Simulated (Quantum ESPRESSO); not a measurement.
## ZnO (zincite): the gap against the share of exact exchange

Aim: the gap of ZnO (zincite) for a series of mixing parameters, and the slope.

Method: DFT PBE, scalar-relativistic, plane waves, PseudoDojo norm-conserving pseudopotentials, table sr-pbe-0.4.1-standard, in the first sound run; inputs show where later runs differ, in Quantum ESPRESSO 7.5.

## Step 1: Set-up

It takes space group P6_3mc (No. 186, hexagonal). Conventional cell: a = 3.249 Å, b = 3.249 Å, c = 5.206 Å, α = 90.00°, β = 90.00°, γ = 120.00°. Nearest to Zn lie 4 O at 1.97 to 1.98 Å. Nearest to O lie 4 Zn at 1.97 to 1.98 Å. Farther neighbours and most contacts between anions are not listed.

Structure file:

```cif
data_structure
_symmetry_space_group_name_H-M 'P 1'
_symmetry_Int_Tables_number 1
_cell_length_a 3.2493
_cell_length_b 3.2493
_cell_length_c 5.2057
_cell_angle_alpha 90.000
_cell_angle_beta 90.000
_cell_angle_gamma 120.000
_cell_volume 47.60
loop_
_atom_site_label
_atom_site_type_symbol
_atom_site_fract_x
_atom_site_fract_y
_atom_site_fract_z
_atom_site_occupancy
Zn1 Zn 0.33333 0.66667 0.50000 1
Zn2 Zn 0.66667 0.33333 0.00000 1
O3 O 0.66667 0.33333 0.37901 1
O4 O 0.33333 0.66667 0.87901 1
```

## Step 2: Ground state

The semilocal ground state, on a finer mesh, as the point of departure.

scf.in reads:

```
&control
   calculation = 'scf'
   prefix = 'x'
   outdir = './tmp'
   pseudo_dir = './pseudo'
   tprnfor = .true.
   tstress = .true.
/
&system
   ibrav = 0
   nat = 4
   ntyp = 2
   ecutwfc = 84.0
   occupations = 'fixed'
   nbnd = 28
/
&electrons
   conv_thr = 1.0d-12
   mixing_beta = 0.7
   electron_maxstep = 100
/
ATOMIC_SPECIES
 Zn     65.3800  Zn.upf
 O      15.9990  O.upf
CELL_PARAMETERS angstrom
     3.249308000    0.000000000    0.000000000
    -1.624654000    2.813983000    0.000000000
     0.000000000    0.000000000    5.205709000
ATOMIC_POSITIONS crystal
 Zn     0.333333000   0.666667000   0.500000000
 Zn     0.666667000   0.333333000   0.000000000
 O      0.666667000   0.333333000   0.379010000
 O      0.333333000   0.666667000   0.879010000
K_POINTS automatic
 9 9 6 0 0 0
```

Run with:

```sh
OMP_NUM_THREADS=1 mpirun -n 8 pw.x -nk 8 -in scf.in > scf.out
```

The log of the run:

```text
Program PWSCF v.7.5

     This program is part of the open-source Quantum ESPRESSO suite
     for quantum simulation of materials; please cite
         "P. Giannozzi et al., J. Phys.:Condens. Matter 21 395502 (2009);
         "P. Giannozzi et al., J. Phys.:Condens. Matter 29 465901 (2017);
         "P. Giannozzi et al., J. Chem. Phys. 152 154105 (2020);
     in publications or presentations arising from this work. More details at

     Message from routine setup:
     using ibrav=0 with symmetry is DISCOURAGED, use correct ibrav instead

     G-vector sticks info
     --------------------
     sticks:   dense  smooth     PW     G-vecs:    dense   smooth      PW
     Sum         859     859    253                33327    33327    5323

     Using Slab Decomposition

     bravais-lattice index     =            0
     lattice parameter (alat)  =       6.1403  a.u.
     unit-cell volume          =     321.2098 (a.u.)^3
     number of atoms/cell      =            4
     number of atomic types    =            2
     number of electrons       =        52.00
     number of Kohn-Sham states=           28
     kinetic-energy cutoff     =      84.0000  Ry
     charge density cutoff     =     336.0000  Ry
     scf convergence threshold =      1.0E-12
     mixing beta               =       0.7000
     number of iterations used =            8  plain     mixing
     Exchange-correlation= PBE
                           (   1   4   3   4   0   0   0)

     celldm(1)=   6.140302  celldm(2)=   0.000000  celldm(3)=   0.000000
     celldm(4)=   0.000000  celldm(5)=   0.000000  celldm(6)=   0.000000

     crystal axes: (cart. coord. in units of alat)
               a(1) = (   1.000000   0.000000   0.000000 )
               a(2) = (  -0.500000   0.866025   0.000000 )
               a(3) = (   0.000000   0.000000   1.602098 )

     reciprocal axes: (cart. coord. in units 2 pi/alat)
               b(1) = (  1.000000  0.577350 -0.000000 )
               b(2) = (  0.000000  1.154701  0.000000 )
               b(3) = (  0.000000 -0.000000  0.624182 )

     PseudoPot. # 1 for Zn read from file:
     ./pseudo/Zn.upf
     Pseudo is Norm-conserving + core correction, Zval = 20.0
     Using radial grid of 1326 points,  6 beta functions with:
                l(1) =   0
                l(2) =   0
                l(3) =   1
                l(4) =   1
                l(5) =   2
                l(6) =   2

     PseudoPot. # 2 for O  read from file:
     ./pseudo/O.upf
     Pseudo is Norm-conserving + core correction, Zval =  6.0
     Using radial grid of  936 points,  5 beta functions with:
                l(1) =   0
                l(2) =   0
                l(3) =   1
                l(4) =   1
                l(5) =   2

     atomic species   valence    mass     pseudopotential
     Zn               20.00    65.38000     Zn( 1.00)
     O                 6.00    15.99900     O ( 1.00)

     12 Sym. Ops. (no inversion) found ( 6 have fractional translation)

   Cartesian axes

     site n.     atom                  positions (alat units)
         1        Zn     tau(   1) = (  -0.0000005   0.5773505   0.8010489  )
         2        Zn     tau(   2) = (   0.5000005   0.2886748   0.0000000  )
         3        O      tau(   3) = (   0.5000005   0.2886748   0.6072111  )
         4        O      tau(   4) = (  -0.0000005   0.5773505   1.4082599  )

     number of k points=    48
                       cart. coord. in units 2pi/alat
        k(    1) = (   0.0000000   0.0000000   0.0000000), wk =   0.0041152
        k(    2) = (   0.0000000   0.0000000   0.1040303), wk =   0.0082305
        k(    3) = (   0.0000000   0.0000000   0.2080605), wk =   0.0082305
        k(    4) = (   0.0000000   0.0000000  -0.3120908), wk =   0.0041152
        k(    5) = (   0.0000000   0.1283001   0.0000000), wk =   0.0246914
        k(    6) = (   0.0000000   0.1283001   0.1040303), wk =   0.0493827
        k(    7) = (   0.0000000   0.1283001   0.2080605), wk =   0.0493827
        k(    8) = (   0.0000000   0.1283001  -0.3120908), wk =   0.0246914
        k(    9) = (   0.0000000   0.2566001   0.0000000), wk =   0.0246914
        k(   10) = (   0.0000000   0.2566001   0.1040303), wk =   0.0493827
        k(   11) = (   0.0000000   0.2566001   0.2080605), wk =   0.0493827
        k(   12) = (   0.0000000   0.2566001  -0.3120908), wk =   0.0246914
        k(   13) = (   0.0000000   0.3849002   0.0000000), wk =   0.0246914
        k(   14) = (   0.0000000   0.3849002   0.1040303), wk =   0.0493827
        k(   15) = (   0.0000000   0.3849002   0.2080605), wk =   0.0493827
        k(   16) = (   0.0000000   0.3849002  -0.3120908), wk =   0.0246914
[...]
k(   41) = (   0.2222222   0.5132003   0.0000000), wk =   0.0493827
        k(   42) = (   0.2222222   0.5132003   0.1040303), wk =   0.0987654
        k(   43) = (   0.2222222   0.5132003   0.2080605), wk =   0.0987654
        k(   44) = (   0.2222222   0.5132003  -0.3120908), wk =   0.0493827
        k(   45) = (   0.3333333   0.5773503   0.0000000), wk =   0.0082305
        k(   46) = (   0.3333333   0.5773503   0.1040303), wk =   0.0164609
        k(   47) = (   0.3333333   0.5773503   0.2080605), wk =   0.0164609
        k(   48) = (   0.3333333   0.5773503  -0.3120908), wk =   0.0082305

     Dense  grid:    33327 G-vectors     FFT dimensions: (  36,  36,  60)

     Initial potential from superposition of free atoms

     starting charge      51.9997, renormalised to      52.0000
     Starting wfcs are   28 randomized atomic wfcs

     per-process dynamical memory:    35.9 Mb

     Self-consistent Calculation

     iteration #  1     ecut=    84.00 Ry     beta= 0.70
     Davidson diagonalization with overlap
     ethr =  1.00E-02,  avg # of iterations =  3.1

     total energy              =    -901.96800942 Ry
     estimated scf accuracy    <       0.89498711 Ry

     iteration #  2     ecut=    84.00 Ry     beta= 0.70
     Davidson diagonalization with overlap
     ethr =  1.72E-03,  avg # of iterations =  3.4

     total energy              =    -902.17145853 Ry
     estimated scf accuracy    <       1.34594203 Ry

     iteration #  3     ecut=    84.00 Ry     beta= 0.70
     Davidson diagonalization with overlap
     ethr =  1.72E-03,  avg # of iterations =  2.0

     total energy              =    -902.41429960 Ry
     estimated scf accuracy    <       0.00496385 Ry

     iteration #  4     ecut=    84.00 Ry     beta= 0.70
     Davidson diagonalization with overlap
     ethr =  9.55E-06,  avg # of iterations =  4.7

     total energy              =    -902.41731069 Ry
[...]
-8.1242  -7.7577   3.8203   3.8634   4.0116   4.0116   4.1079   4.1079
     5.1894   5.1894   5.2968   5.2968   6.6465   8.2764   9.0869   9.0869
     9.4886   9.4886  12.1926  14.1064

          k = 0.0000 0.0000-0.3121 (  4144 PWs)   bands (ev):

  -113.7599-113.7598 -67.9490 -67.9489 -67.9467 -67.9467 -67.9466 -67.9466
    -7.9435  -7.9434   3.7842   3.7842   4.0533   4.0533   4.0533   4.0533
     5.2486   5.2486   5.2486   5.2486   7.4602   7.4602   9.2890   9.2891
     9.2891   9.2891  13.2106  13.2106

          k = 0.0000 0.1283 0.0000 (  4133 PWs)   bands (ev):

  -113.7600-113.7598 -67.9504 -67.9474 -67.9472 -67.9470 -67.9466 -67.9464
    -8.2329  -7.5377   3.9104   4.0200   4.0623   4.1562   4.2319   4.2354
     5.0928   5.1169   5.3381   5.3888   5.5973   8.4448   8.7201   9.0040
     9.5342   9.5995  11.3987  15.4751

          k = 0.0000 0.1283 0.1040 (  4155 PWs)   bands (ev):

  -113.7599-113.7598 -67.9502 -67.9476 -67.9471 -67.9470 -67.9466 -67.9464
    -8.1882  -7.5862   3.8808   4.0042   4.0280   4.0643   4.1973   4.2106
     5.1174   5.1363   5.3284   5.3522   5.9629   8.4954   8.7503   8.7807
     9.4620   9.5423  11.7680  15.2004

          k = 0.0000 0.1283 0.2081 (  4174 PWs)   bands (ev):

  -113.7599-113.7598 -67.9497 -67.9482 -67.9470 -67.9469 -67.9467 -67.9466
    -8.0649  -7.7173   3.7960   3.8167   4.0540   4.0582   4.1444   4.1585
     5.1781   5.1861   5.2977   5.3096   6.6783   8.1422   8.7136   8.9450
     9.2509   9.3847  12.6015  14.5012

          k = 0.0000 0.1283-0.3121 (  4178 PWs)   bands (ev):

  -113.7599-113.7598 -67.9490 -67.9489 -67.9469 -67.9468 -67.9467 -67.9467
    -7.8931  -7.8930   3.7470   3.7470   4.0913   4.0913   4.0999   4.0999
     5.2465   5.2465   5.2493   5.2494   7.4472   7.4472   8.9711   8.9712
     9.1665   9.1666  13.5773  13.5774

          k = 0.0000 0.2566 0.0000 (  4153 PWs)   bands (ev):

  -113.7599-113.7598 -67.9501 -67.9478 -67.9476 -67.9472 -67.9472 -67.9465
[...]
9.2817   9.3708  12.6727  16.5278

          k = 0.0000 0.2566 0.1040 (  4163 PWs)   bands (ev):

  -113.7599-113.7598 -67.9500 -67.9479 -67.9477 -67.9472 -67.9472 -67.9466
[...]
9.2282   9.3025  12.8750  16.1334

          k = 0.0000 0.2566 0.2081 (  4160 PWs)   bands (ev):

  -113.7599-113.7598 -67.9496 -67.9484 -67.9475 -67.9472 -67.9470 -67.9467
[...]
8.9585   9.1143  13.4670  15.2922

          k = 0.0000 0.2566-0.3121 (  4156 PWs)   bands (ev):

  -113.7599-113.7598 -67.9491 -67.9490 -67.9473 -67.9473 -67.9469 -67.9468
[...]
8.8530   8.8530  14.3349  14.3350

          k = 0.0000 0.3849 0.0000 (  4186 PWs)   bands (ev):

  -113.7599-113.7597 -67.9497 -67.9484 -67.9480 -67.9478 -67.9474 -67.9467
[...]
8.8787   9.0916  14.0151  17.2854

          k = 0.0000 0.3849 0.1040 (  4178 PWs)   bands (ev):

  -113.7599-113.7598 -67.9497 -67.9484 -67.9483 -67.9476 -67.9474 -67.9467
[...]
8.9010   9.0117  14.0857  16.7318

          k = 0.0000 0.3849 0.2081 (  4170 PWs)   bands (ev):

  -113.7598-113.7598 -67.9496 -67.9489 -67.9480 -67.9476 -67.9472 -67.9469
[...]
8.7789   8.7916  14.3943  15.8811

          k = 0.0000 0.3849-0.3121 (  4168 PWs)   bands (ev):

  -113.7598-113.7598 -67.9493 -67.9493 -67.9477 -67.9477 -67.9471 -67.9470
[...]
8.4839   8.4840  15.0324  15.0325

          k = 0.0000 0.5132 0.0000 (  4172 PWs)   bands (ev):

[...]
k = 0.0000 0.5132 0.1040 (  4170 PWs)   bands (ev):

[...]
k = 0.0000 0.5132 0.2081 (  4177 PWs)   bands (ev):

[...]
k = 0.0000 0.5132-0.3121 (  4178 PWs)   bands (ev):

[...]
k = 0.1111 0.1925 0.0000 (  4171 PWs)   bands (ev):

[...]
k = 0.1111 0.1925-0.3121 (  4168 PWs)   bands (ev):

[...]
k = 0.1111 0.3208-0.3121 (  4168 PWs)   bands (ev):

[...]
k = 0.1111 0.4491-0.3121 (  4178 PWs)   bands (ev):

[...]
k = 0.1111 0.5774-0.3121 (  4178 PWs)   bands (ev):

[...]
k = 0.2222 0.3849 0.1040 (  4183 PWs)   bands (ev):

[...]
k = 0.2222 0.3849 0.2081 (  4181 PWs)   bands (ev):

[...]
k = 0.2222 0.3849-0.3121 (  4174 PWs)   bands (ev):

[...]
k = 0.2222 0.5132 0.0000 (  4198 PWs)   bands (ev):

  -113.7598-113.7597 -67.9491 -67.9486 -67.9484 -67.9483 -67.9479 -67.9473
[...]
8.1640   8.3501  16.2458  17.4192

          k = 0.2222 0.5132 0.1040 (  4196 PWs)   bands (ev):

  -113.7598-113.7597 -67.9493 -67.9488 -67.9484 -67.9480 -67.9478 -67.9473
[...]
8.1263   8.3963  16.2276  17.2935

          k = 0.2222 0.5132 0.2081 (  4179 PWs)   bands (ev):

  -113.7598-113.7597 -67.9495 -67.9492 -67.9481 -67.9479 -67.9476 -67.9474
[...]
8.0738   8.5444  16.2815  16.9819

          k = 0.2222 0.5132-0.3121 (  4200 PWs)   bands (ev):

  -113.7598-113.7597 -67.9495 -67.9494 -67.9479 -67.9479 -67.9475 -67.9474
[...]
8.4537   8.4538  16.5622  16.5622

          k = 0.3333 0.5774 0.0000 (  4221 PWs)   bands (ev):

  -113.7598-113.7597 -67.9488 -67.9487 -67.9485 -67.9482 -67.9482 -67.9476
    -7.4501  -7.4500   3.9403   4.3305   4.3305   4.7253   4.9591   4.9591
     5.0559   5.1882   5.2429   5.2429   5.9265   6.1643   6.1644   7.7823
     7.7824   7.9939  17.4258  17.4259

          k = 0.3333 0.5774 0.1040 (  4179 PWs)   bands (ev):

  -113.7598-113.7597 -67.9490 -67.9490 -67.9484 -67.9480 -67.9479 -67.9476
    -7.4473  -7.4472   3.9691   4.2367   4.2367   4.6098   4.8450   4.8450
     5.0738   5.1810   5.3968   5.3968   6.1051   6.1161   6.1161   7.8594
     7.9630   7.9631  17.4692  17.4693

          k = 0.3333 0.5774 0.2081 (  4191 PWs)   bands (ev):

  -113.7598-113.7597 -67.9493 -67.9493 -67.9482 -67.9478 -67.9476 -67.9476
    -7.4417  -7.4416   4.0533   4.0533   4.0559   4.3961   4.7592   4.7592
     5.1025   5.1611   5.5756   5.5756   6.0272   6.0273   6.5193   7.5009
     8.3066   8.3067  17.6153  17.6154

          k = 0.3333 0.5774-0.3121 (  4194 PWs)   bands (ev):

  -113.7598-113.7597 -67.9494 -67.9494 -67.9480 -67.9480 -67.9475 -67.9475
    -7.4389  -7.4388   3.9676   3.9676   4.2005   4.2005   4.7363   4.7363
     5.1330   5.1330   5.6517   5.6517   5.9793   5.9793   7.0191   7.0192
     8.4734   8.4735  17.7802  17.7803

     highest occupied, lowest unoccupied level (ev):     9.6852   10.5568

!    total energy              =    -902.41764669 Ry
     estimated scf accuracy    <          6.0E-13 Ry

     The total energy is the sum of the following terms:
     one-electron contribution =    -614.61808716 Ry
     hartree contribution      =     326.44456401 Ry
     xc contribution           =    -106.81797220 Ry
     ewald contribution        =    -507.42615134 Ry

     convergence has been achieved in  13 iterations

     Forces acting on atoms (cartesian axes, Ry/au):

     atom    1 type  1   force =     0.00000000    0.00000000   -0.00284791
     atom    2 type  1   force =     0.00000000    0.00000000   -0.00284791
     atom    3 type  2   force =     0.00000000    0.00000000    0.00284791
     atom    4 type  2   force =    -0.00000000   -0.00000000    0.00284791

     Total force =     0.005696     Total SCF correction =     0.000000

     Computing stress (Cartesian axis) and pressure

          total   stress  (Ry/bohr**3)                   (kbar)     P=       49.50
   0.00031080   0.00000000  -0.00000000           45.72        0.00       -0.00
   0.00000000   0.00031080  -0.00000000            0.00       45.72       -0.00
   0.00000000   0.00000000   0.00038779            0.00        0.00       57.05

     Writing all to output data dir ./tmp/x.save/ :
     XML data file, charge density, pseudopotentials, collected wavefunctions

   JOB DONE.
```

Wall time 13 s (8 MPI ranks of Intel Xeon at 2.60GHz (Ice Lake), shared host); peak memory 0.09 GiB.

Numbers from this step:

```
free energy                  : -12278.0176 eV
energy per atom              : -3069.5044 eV
volume per atom              : 11.90 Å³
pressure                     : 4.950 GPa
gap on the ground-state mesh : 0.8716 eV
```

Force by atom:

```tsv
atom	x (eV/Å)	y (eV/Å)	z (eV/Å)	size
Zn1	0.0000	0.0000	-0.0732	0.0732
Zn2	0.0000	0.0000	-0.0732	0.0732
O3	0.0000	0.0000	0.0732	0.0732
O4	0.0000	0.0000	0.0732	0.0732
```

At this level the gap is 0.87 eV on the k-mesh of the self-consistent run, which can miss the band edges.

[end of part 1 of 3]

[Launcher and loader lines and one remark on files are left out of these logs.]

[Logs are printed without paths, hosts, clocks, repeated set-up lines and the standing remarks that a program may print on its own settings, such as how far it seeks lower states.]

[Hosts, paths, dates, database ids (printed as entryN), source tags and the programs' standing remarks are cut or masked in the printed files.]
